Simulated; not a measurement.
# A ladder of settings on fluorite-type ScH2, an end member of the LuH2–ScH2 series (96 atoms)

One fixed geometry of fluorite-type ScH2, an end member of the LuH2–ScH2 series (96 atoms) is solved on a ladder of settings. A setting counts as converged where the r.m.s. difference of forces stays under 1 % of the r.m.s. force.

Program: an electronic-structure code. Level of theory: Kohn-Sham DFT, PBE, PAW (set soft_2), plane waves. Results are calculated unless marked as measured.

## (1) Starting point

The cell holds 96 atoms: 32 Sc and 64 H. Cell: a = 9.566 Å, b = 9.566 Å, c = 9.566 Å, α = 90.0°, β = 90.0°, γ = 90.0°. It derives from LuH2 (fluorite-type), repeated 2×2×2. Fluorite-type LuH2, 2 x 2 x 2 conventional cells, 32 of 32 Lu sites given to Sc at random (x = 1.000), lattice by Vegard's rule (a = 4.783 Å); not relaxed, displaced by a Gaussian of 0.02 Å.

## (2) Plane-wave single point

The first run fixes the reference, at a cutoff of 420 eV.

input.yaml

```yaml
crystal:
  lattice:
    - [9.5664, 0.0, 0.0]
    - [0.0, 9.5664, 0.0]
    - [0.0, 0.0, 9.5664]
  atoms:
    - { symbol: Sc, position: [0.99823, 0.99807, 0.00131] }
    - { symbol: H, position: [0.1227, 0.1254, 0.12487] }
    - { symbol: H, position: [0.37341, 0.37564, 0.37387] }
    - { symbol: Sc, position: [0.99848, 0.25218, 0.24846] }
    - { symbol: H, position: [0.12523, 0.37845, 0.37295] }
    - { symbol: H, position: [0.37537, 0.12306, 0.12578] }
    - { symbol: Sc, position: [0.24603, 0.99931, 0.25031] }
    - { symbol: H, position: [0.37102, 0.12749, 0.3729] }
    - { symbol: H, position: [0.12473, 0.37665, 0.12778] }
    - { symbol: Sc, position: [0.24986, 0.25288, 0.99882] }
    - { symbol: H, position: [0.37785, 0.37483, 0.12379] }
    - { symbol: H, position: [0.12458, 0.12993, 0.37539] }
    - { symbol: Sc, position: [0.00201, 0.00069, 0.50002] }
    - { symbol: H, position: [0.12117, 0.12389, 0.62412] }
    - { symbol: H, position: [0.37562, 0.37845, 0.87799] }
    - { symbol: Sc, position: [0.9973, 0.24891, 0.74966] }
    - { symbol: H, position: [0.12742, 0.37786, 0.87609] }
    - { symbol: H, position: [0.37863, 0.1234, 0.6254] }
    - { symbol: Sc, position: [0.2533, 0.00089, 0.74668] }
    - { symbol: H, position: [0.3733, 0.12535, 0.87535] }
    - { symbol: H, position: [0.1254, 0.37926, 0.62355] }
    - { symbol: Sc, position: [0.2507, 0.25093, 0.49916] }
    - { symbol: H, position: [0.37685, 0.37357, 0.6218] }
    - { symbol: H, position: [0.12487, 0.12917, 0.87561] }
    - { symbol: Sc, position: [0.99914, 0.5013, 0.00058] }
    - { symbol: H, position: [0.12655, 0.62297, 0.12613] }
    - { symbol: H, position: [0.3732, 0.87239, 0.37728] }
    - { symbol: Sc, position: [0.0021, 0.7538, 0.25052] }
    - { symbol: H, position: [0.12284, 0.87317, 0.37578] }
    - { symbol: H, position: [0.37383, 0.62141, 0.12242] }
    - { symbol: Sc, position: [0.24914, 0.49941, 0.24862] }
    - { symbol: H, position: [0.37294, 0.62398, 0.37612] }
    - { symbol: H, position: [0.12449, 0.87357, 0.1221] }
    - { symbol: Sc, position: [0.2519, 0.75226, 0.00116] }
    - { symbol: H, position: [0.3772, 0.87752, 0.12415] }
    - { symbol: H, position: [0.12447, 0.62393, 0.3711] }
    - { symbol: Sc, position: [0.99684, 0.50115, 0.4994] }
    - { symbol: H, position: [0.12302, 0.62332, 0.62578] }
    - { symbol: H, position: [0.37508, 0.87189, 0.87138] }
    - { symbol: Sc, position: [0.99961, 0.74996, 0.74842] }
    - { symbol: H, position: [0.12211, 0.87636, 0.87438] }
    - { symbol: H, position: [0.37726, 0.62565, 0.62778] }
    - { symbol: Sc, position: [0.25256, 0.49869, 0.7514] }
    - { symbol: H, position: [0.3719, 0.62567, 0.87202] }
    - { symbol: H, position: [0.12358, 0.87679, 0.62766] }
    - { symbol: Sc, position: [0.24914, 0.74687, 0.49637] }
    - { symbol: H, position: [0.37177, 0.87466, 0.62212] }
    - { symbol: H, position: [0.12155, 0.62699, 0.87603] }
    - { symbol: Sc, position: [0.50373, 0.99946, 0.99627] }
    - { symbol: H, position: [0.62488, 0.12405, 0.1235] }
    - { symbol: H, position: [0.87375, 0.37706, 0.37209] }
    - { symbol: Sc, position: [0.49758, 0.24799, 0.25295] }
    - { symbol: H, position: [0.6268, 0.37283, 0.37252] }
    - { symbol: H, position: [0.87747, 0.12684, 0.12693] }
    - { symbol: Sc, position: [0.75001, 0.99973, 0.24855] }
    - { symbol: H, position: [0.87605, 0.12628, 0.3734] }
    - { symbol: H, position: [0.62178, 0.37367, 0.12721] }
    - { symbol: Sc, position: [0.74848, 0.25301, 0.99803] }
    - { symbol: H, position: [0.8752, 0.37436, 0.12722] }
    - { symbol: H, position: [0.62756, 0.12799, 0.37499] }
    - { symbol: Sc, position: [0.50145, 0.0013, 0.49779] }
    - { symbol: H, position: [0.62638, 0.12557, 0.62565] }
    - { symbol: H, position: [0.87783, 0.37731, 0.87441] }
    - { symbol: Sc, position: [0.50169, 0.2519, 0.74807] }
    - { symbol: H, position: [0.62654, 0.37378, 0.87092] }
    - { symbol: H, position: [0.87776, 0.12155, 0.62439] }
    - { symbol: Sc, position: [0.74972, 0.00093, 0.74928] }
    - { symbol: H, position: [0.8742, 0.12657, 0.87362] }
    - { symbol: H, position: [0.6292, 0.37416, 0.6273] }
    - { symbol: Sc, position: [0.74855, 0.25052, 0.50103] }
    - { symbol: H, position: [0.87694, 0.37353, 0.62014] }
    - { symbol: H, position: [0.62719, 0.12596, 0.87331] }
    - { symbol: Sc, position: [0.49953, 0.49847, 0.99817] }
    - { symbol: H, position: [0.62507, 0.62351, 0.12642] }
    - { symbol: H, position: [0.8751, 0.87917, 0.3754] }
    - { symbol: Sc, position: [0.49743, 0.75307, 0.24844] }
    - { symbol: H, position: [0.62089, 0.87027, 0.37342] }
    - { symbol: H, position: [0.87485, 0.62315, 0.12342] }
    [... 12 atom lines left out ...]
    - { symbol: Sc, position: [0.75242, 0.5009, 0.75001] }
    - { symbol: H, position: [0.87651, 0.6243, 0.8736] }
    - { symbol: H, position: [0.62494, 0.87128, 0.62244] }
    - { symbol: Sc, position: [0.74853, 0.74717, 0.50504] }
    - { symbol: H, position: [0.87295, 0.87516, 0.62413] }
    - { symbol: H, position: [0.62555, 0.62515, 0.87552] }
kpoints:
  mp_grid: { grid: [2, 2, 2] }
hamiltonian:
  xc: pbe
scf:
  occupations: { method: gaussian, width: 0.05 }
output:
  forces: true
  stress: true
  populations: intrinsic
  dos:
    method: { smearing: { sigma: 0.1 } }
    de: 0.1
    projected: { site_lists: { H: [H], Sc: [Sc] } }
  eigenvalues: true
  write_density: true
  write_potential: true
  volumetric_format: npy
  elf: true
```

Command:

```sh
> dft run input.yaml --threads 4 --pin off --max-ram 8192MiB --backend cpu --events-out ev --progress --plain --runs-dir out
```

Numbers of over 12 decimals in the logs are rounded to 6 here.

The log of the run:

```text
Engine: dft, aarch64-unknown-linux-gnu
Pseudopotentials: kind: paw
Pseudopotential: Sc, paw, valence charge 11, recommended cutoff 420 eV (normal), Sc.paw
Pseudopotential: H, paw, valence charge 1, recommended cutoff 420 eV (normal), H.paw
Functional definition: PBE
  parameter kappa = 0.804
  parameter beta = 0.066725
  exchange = pbe_x(kappa = kappa, mu = beta*pi^2/3)
  correlation = pbe_c(beta = beta)
Crystal: 96 atoms, lattice volume = 875.479 Å³
Basis set: ecut = 420 eV, 17071 PW (Γ), exchange–correlation on 128×128×128 points (8 copies of the dense FFT grid, shifted against one another)
Bands: 304, of which v1, the nominal top of the filled ones, is band 208 counted from 1 (207 counted from 0)
Symmetry: 1 space group operations
Space group: P1 (ITA 1), of the structure as read, at distance tolerance 9.6e-5 Å
k-points: 8
Non-local potential: Sc, projectors of the file, l = 0: 3, l = 1: 2, l = 2: 3, l = 3: 1
Non-local potential: H, projectors of the file, l = 0: 2, l = 1: 1
PAW form: soft (Blöchl's): semilocal exchange-correlation on the pseudo side does not see the compensation charge
PAW one-centre angular grid: Sc, 590 points (default); XC on 64 Gauss nodes
PAW one-centre angular grid: H, 110 points (default); XC on 64 Gauss nodes
Initial density: superposition of atomic densities (neutral atoms: chi_scale 0, normalization atom), corrected by the library's trained network
Initial wavefunctions: pseudopotential atomic-orbital guess
Functional: x = pbe(κ = 0.804, μ = 0.219515), c = pbe(β = 0.066725)
SCF iter   1: F=—  HF=-69426.627686 eV  |F-HF|=—  |Δ(HF+E_count)|=         —  Δρ=9.36e-4  dr2=1.32e-2  ethr=1.77e-3  ⟨swp⟩=5.1  Hψ=8834  notcnv=0  defer=91
preconditioner: auto → Kerker (q_TF=auto, 2.410 Å⁻¹)  [metal: Δε(μ)=0.007 eV  Ē_g=6.376 eV  σ=0.050 eV  W_gap=0.08  n_scr=202 (ndim 8)  ℏωp=15.9 eV  f_vac=0.000  D(μ)=44.09/eV (n_scr^D=436)]
SCF iter   2: F=—  HF=-69426.622612 eV  |F-HF|=—  |Δ(HF+E_count)|=   5.07e-3  Δρ=5.14e-4  dr2=4.76e-3  ethr=3.18e-6  ⟨swp⟩=1.9  Hψ=2899  notcnv=0  defer=192
SCF iter   3: F=—  HF=-69426.624373 eV  |F-HF|=—  |Δ(HF+E_count)|=   1.76e-3  Δρ=1.13e-4  dr2=1.97e-4  ethr=1.14e-6  ⟨swp⟩=2.0  Hψ=2271  notcnv=0  defer=192
SCF iter   4: F=—  HF=-69426.624346 eV  |F-HF|=—  |Δ(HF+E_count)|=   2.74e-5  Δρ=4.37e-5  dr2=2.83e-5  ethr=4.73e-8  ⟨swp⟩=2.0  Hψ=2261  notcnv=0  defer=192
SCF iter   5: F=—  HF=-69426.626064 eV  |F-HF|=—  |Δ(HF+E_count)|=   1.72e-3  Δρ=9.62e-6  dr2=1.39e-6  ethr=6.81e-9  ⟨swp⟩=2.0  Hψ=2345  notcnv=0  defer=192
SCF iter   6: F=-69426.626064 eV  HF=-69426.626064 eV  |F-HF|=2.91e-8  |Δ(HF+E_count)|=   1.50e-9  Δρ=2.16e-6  dr2=6.22e-8  ethr=2.40e-11  ⟨swp⟩=10.4  Hψ=15447  notcnv=0
SCF 1 converged in 6 iterations: F = -69426.626064 eV  dr2 = 6.22e-8
  greatest PAW one-centre occupation: 0.998 electrons in one spin orbital (limit 2), on the Sc atom at site 30 (counted from 0), in its partial waves of l = 0
SCF converged after 6 iterations
Free energy (F): -69426.626064 eV
Harris-Foulkes:  -69426.626064 eV  (|F-HF|=2.91e-8)
Internal energy: -69426.569350 eV  (E = F + TS)
E sigma→0 (E₀):  -69426.597707 eV
Entropy (-TS):   -0.056714 eV (-0.591 meV/atom)
Fermi energy:    9.084283 eV
--- Per-component energies (eV) ---
  E_band       = -5416.257724
  E_kinetic    = 9307.893989
  E_local      = -27065.078501  (includes V_loc(G=0)·N_el)
  E_nonlocal   = 2688.874679
  E_hartree    = 9172.913976
  E_xc         = -3973.863727
  E_vxc        = -4958.225704  (∫ρ·V_xc dr)
  E_paw        = -30595.402264  (= ΣΔE_a)
  E_vpaw       = -3735.486004  (= ΣTr[D̂ρ^β])
  E_aug_tail   = -0.081993  (compensation charges beyond the density's cutoff)
  E_ewald      = -28961.825509
  E_smearing   = -0.056714  (= −TS)
  E_closure    = -0.000000  (closes the sum)
  Σ components = -69426.626064   (vs F -69426.626064, Δ=0.00e0)
--- Forces (eV/Å), atoms counted from 1 ---
  atom   1  Sc     0.07144086     0.28654341    -0.22899756
  atom   2  H      0.06660788     0.01369823    -0.03491346
  atom   3  H      0.06034478     0.01202636     0.03801079
  atom   4  Sc     0.17152316    -0.13743639     0.17766296
  atom   5  H     -0.06578785    -0.10786713     0.09642620
  atom   6  H     -0.05177375     0.04025214    -0.07529841
  atom   7  Sc     0.25002583     0.11594745    -0.04703543
  atom   8  H      0.08122711    -0.16845612     0.08982293
  atom   9  H     -0.01473414    -0.05201656    -0.16000807
  atom  10  Sc     0.03892189    -0.25475810     0.16104438
  atom  11  H     -0.10566026    -0.01786406     0.06997388
  atom  12  H     -0.01769251    -0.14171225    -0.03079308
  atom  13  Sc    -0.23374040    -0.05029455    -0.10766597
  atom  14  H      0.20364651     0.10401072     0.03856073
[...]
atom  95  H      0.08552089    -0.00301840     0.01685830
  atom  96  H     -0.05199047     0.01076564    -0.05288425
  max |Σ_I F_I| component: 1.12e-5 eV/Å
--- Stress (GPa, compression-positive) ---
       -0.525486       0.158881       0.018197
        0.158881      -0.520701       0.114676
        0.018197       0.114676      -0.525179
  P = ⅓ Tr σ = -0.5238 GPa (-5.238 kbar)
--- Band table (eV; the first three rows and the last of 8) ---
  k-point 0: bands = ["-40.3531", "-40.3396", "-40.3331", "-40.3292", [... 288 levels ...], "12.7153", "12.7164", "12.7189", "12.7194", "12.7213", "12.7225", "12.7236", "12.7268", "12.7278", "12.7298", "12.7325", "12.9733"]
[...]
--- intrinsic populations: 96 sites ---
  site symbol       q [e]
     0     Sc     10.4551
     1      H      1.2728
     2      H      1.2700
[...]
95      H      1.2726
  spilling = 0.000000 (of n_electrons = 416.000000)
```

The job ended after 2.6 min (4 threads of Arm Neoverse N1, shared host; peak memory 5.6 GiB; 10 min of CPU time).

The run gave:

```yaml
free_energy: -69426.6261 eV
free_energy_per_atom: -723.1940 eV/atom
scf_cycles: 6
pressure: -0.5238 GPa
r_m_s_force_component: 0.1358 eV/Å
longest_force: 0.7134 eV/Å
fermi_energy: 9.084 eV
levels_partly_filled_by_over_2_per_cent: 24
```

The r.m.s. force component of 0.14 eV/Å and the pressure of -0.52 GPa set the scale for the differences below.

## (3) Γ point alone

Γ alone is the cheapest sampling; it is sound only if the cell is large enough.

input.yaml, the sections that differ from step 2:

```yaml
kpoints:
  mp_grid: { grid: [1, 1, 1] }
output:
  forces: true
  stress: true
  populations: true
  dos:
    method: { smearing: { sigma: 0.08 } }
    de: 0.1
    projected: { site_lists: { H: [H], Sc: [Sc] } }
  eigenvalues: true
# crystal, hamiltonian, scf: as in step 2
```

The log of the run:

```text
[...]
Crystal: 96 atoms, lattice volume = 875.479 Å³
Basis set: ecut = 420 eV, 17071 PW (Γ), exchange–correlation on 128×128×128 points (8 copies of the dense FFT grid, shifted against one another)
Bands: 304, of which v1, the nominal top of the filled ones, is band 208 counted from 1 (207 counted from 0)
Symmetry: 1 space group operations
[...]
k-points: 1
[...]
SCF iter   1: F=—  HF=-69421.889270 eV  |F-HF|=—  |Δ(HF+E_count)|=         —  Δρ=3.68e-3  dr2=1.66e-1  ethr=1.77e-3  ⟨swp⟩=4.0  Hψ=1089  notcnv=0
[...]
SCF iter   7: F=-69421.862452 eV  HF=-69421.862452 eV  |F-HF|=9.26e-9  |Δ(HF+E_count)|=   9.01e-8  Δρ=1.57e-6  dr2=2.81e-8  ethr=2.40e-11  ⟨swp⟩=9.0  Hψ=1222  notcnv=0
SCF 1 converged in 7 iterations: F = -69421.862452 eV  dr2 = 2.81e-8
[...]
SCF converged after 7 iterations
Free energy (F): -69421.862452 eV
[...]
Internal energy: -69421.564052 eV  (E = F + TS)
E sigma→0 (E₀):  -69421.713252 eV
Entropy (-TS):   -0.298400 eV (-3.108 meV/atom)
Fermi energy:    9.405397 eV
[...]
--- Forces (eV/Å), atoms counted from 1 ---
  atom   1  Sc     0.02666968     0.22074352    -0.03889125
  atom   2  H      0.09493791    -0.04722454    -0.02982075
  atom   3  H      0.15141341    -0.01186713    -0.02141704
  atom   4  Sc     0.05525215    -0.07561265     0.16283558
  atom   5  H     -0.03836082    -0.10675036     0.11256487
  atom   6  H     -0.06581604     0.03436570    -0.04914650
  atom   7  Sc     0.20200838     0.12868548    -0.05364904
  atom   8  H      0.14237808    -0.20244545     0.02812877
  atom   9  H     -0.00041729    -0.10305757    -0.16643849
  atom  10  Sc    -0.03206070    -0.26447261     0.22180538
  atom  11  H     -0.09145476    -0.07081625     0.01703814
  atom  12  H      0.04947727    -0.18156805    -0.01844168
  atom  13  Sc    -0.13888951    -0.05596326    -0.21357032
  atom  14  H      0.20170064     0.15596198    -0.01017245
[...]
atom  95  H      0.05600925    -0.06461463    -0.05680817
  atom  96  H      0.03509820    -0.00678203    -0.06330830
  max |Σ_I F_I| component: 1.39e-5 eV/Å
--- Stress (GPa, compression-positive) ---
        0.757537       0.009338      -0.006718
        0.009338       0.749511       0.023014
       -0.006718       0.023014       0.757058
  P = ⅓ Tr σ = 0.7547 GPa (7.547 kbar)
--- Band table (eV) ---
[...]
--- Löwdin populations: 96 sites ---
  site symbol       q [e]
     0     Sc     10.3746
     1      H      1.2775
     2      H      1.2763
[...]
95      H      1.2769
  spilling = 0.005523 (of n_electrons = 416.000000)
```

Run time: 15 s. Hardware: 4 threads; peak memory 1.1 GiB.

Forces differ from the reference by 73 meV/Å r.m.s., 53 % of their size, far over a tolerance of 1 %; the energy by +50 meV/atom and the pressure by +1.3 GPa. The setting is coarser than the default on purpose.

## (4) Own harder PAW set (800 eV)

Another set of potentials is tried, to see how much of the result hangs on them. Both sets freeze the same number of core electrons. Besides, the cutoff goes from 420 to 800 eV.

This step: Kohn-Sham DFT, PBE, PAW (dft set), plane waves.

input.yaml, the sections that differ from step 3:

```yaml
kpoints:
  mp_grid: { grid: [2, 2, 2] }
hamiltonian:
  xc: pbe
  pseudopotentials: { kind: paw, source: dft }
output:
  forces: true
  stress: true
  populations: intrinsic
  dos:
    method: { smearing: { sigma: 0.1 } }
    de: 0.1
    projected: { site_lists: { H: [H], Sc: [Sc] } }
  eigenvalues: true
# crystal, scf: as in step 3
```

The log of the run:

```text
[...]
Crystal: 96 atoms, lattice volume = 875.479 Å³
Basis set: ecut = 800 eV, 45025 PW (Γ), exchange–correlation on 180×180×180 points (8 copies of the dense FFT grid, shifted against one another)
Bands: 304, of which v1, the nominal top of the filled ones, is band 208 counted from 1 (207 counted from 0)
Symmetry: 1 space group operations
[...]
k-points: 8
[...]
SCF iter   1: F=—  HF=-69448.193407 eV  |F-HF|=—  |Δ(HF+E_count)|=         —  Δρ=8.75e-2  dr2=6.07e1  ethr=3.10e-3  ⟨swp⟩=5.6  Hψ=7992  notcnv=0  defer=223
[...]
SCF iter   9: F=—  HF=-69426.951569 eV  |F-HF|=—  |Δ(HF+E_count)|=   1.91e-7  Δρ=4.72e-6  dr2=4.61e-7  ethr=7.94e-10  ⟨swp⟩=2.0  Hψ=2288  notcnv=0  defer=661
SCF iter  10: F=-69426.951569 eV  HF=-69426.951569 eV  |F-HF|=3.65e-8  |Δ(HF+E_count)|=   2.16e-8  Δρ=1.41e-6  dr2=5.02e-8  ethr=2.40e-11  ⟨swp⟩=12.1  Hψ=12939  notcnv=0
SCF 1 converged in 10 iterations: F = -69426.951569 eV  dr2 = 5.02e-8
[...]
SCF converged after 10 iterations
Free energy (F): -69426.951569 eV
[...]
Internal energy: -69426.894856 eV  (E = F + TS)
E sigma→0 (E₀):  -69426.923213 eV
Entropy (-TS):   -0.056713 eV (-0.591 meV/atom)
Fermi energy:    8.988064 eV
[...]
Σ components = -69426.951569   (vs F -69426.951569, Δ=0.00e0)
--- Forces (eV/Å), atoms counted from 1 ---
  atom   1  Sc     0.07144670     0.28689344    -0.22925693
  atom   2  H      0.06651768     0.01377486    -0.03498919
  atom   3  H      0.06032233     0.01213457     0.03803210
  atom   4  Sc     0.17169397    -0.13752263     0.17784729
[...]
atom  96  H     -0.05207270     0.01076453    -0.05289665
  max |Σ_I F_I| component: 8.08e-6 eV/Å
--- Stress (GPa, compression-positive) ---
       -0.518500       0.158995       0.018168
        0.158995      -0.513741       0.114756
        0.018168       0.114756      -0.518193
  P = ⅓ Tr σ = -0.5168 GPa (-5.168 kbar)
--- Band table (eV; the first three rows and the last of 8) ---
[...]
--- intrinsic populations: 96 sites ---
  site symbol       q [e]
     0     Sc     10.4482
     1      H      1.2762
     2      H      1.2734
[...]
95      H      1.2760
  spilling = 0.000000 (of n_electrons = 416.000000)
```

Run time: 7.6 min. Hardware: 4 threads; peak memory 5.9 GiB; 29 min of CPU time.

The program notes that it cut back its work space to fit the memory limit.

Keys that differ from the reference: hamiltonian.pseudopotentials.kind = "paw" and hamiltonian.pseudopotentials.source = "dft".

Forces differ from the reference by 0.14 meV/Å r.m.s., 0.10 % of their size. It took 7.6 min and 10 cycles; the reference's time can't be set against it, since the two runs asked for unlike analyses.

(Continued in part 2 of 3.)

[Logs are printed without paths, hosts, clocks, repeated set-up lines and the standing remarks that a program may print on its own settings, such as how far it seeks lower states.]

[Hosts, paths, dates, database ids (printed as entryN), source tags and the programs' standing remarks are cut or masked in the printed files.]
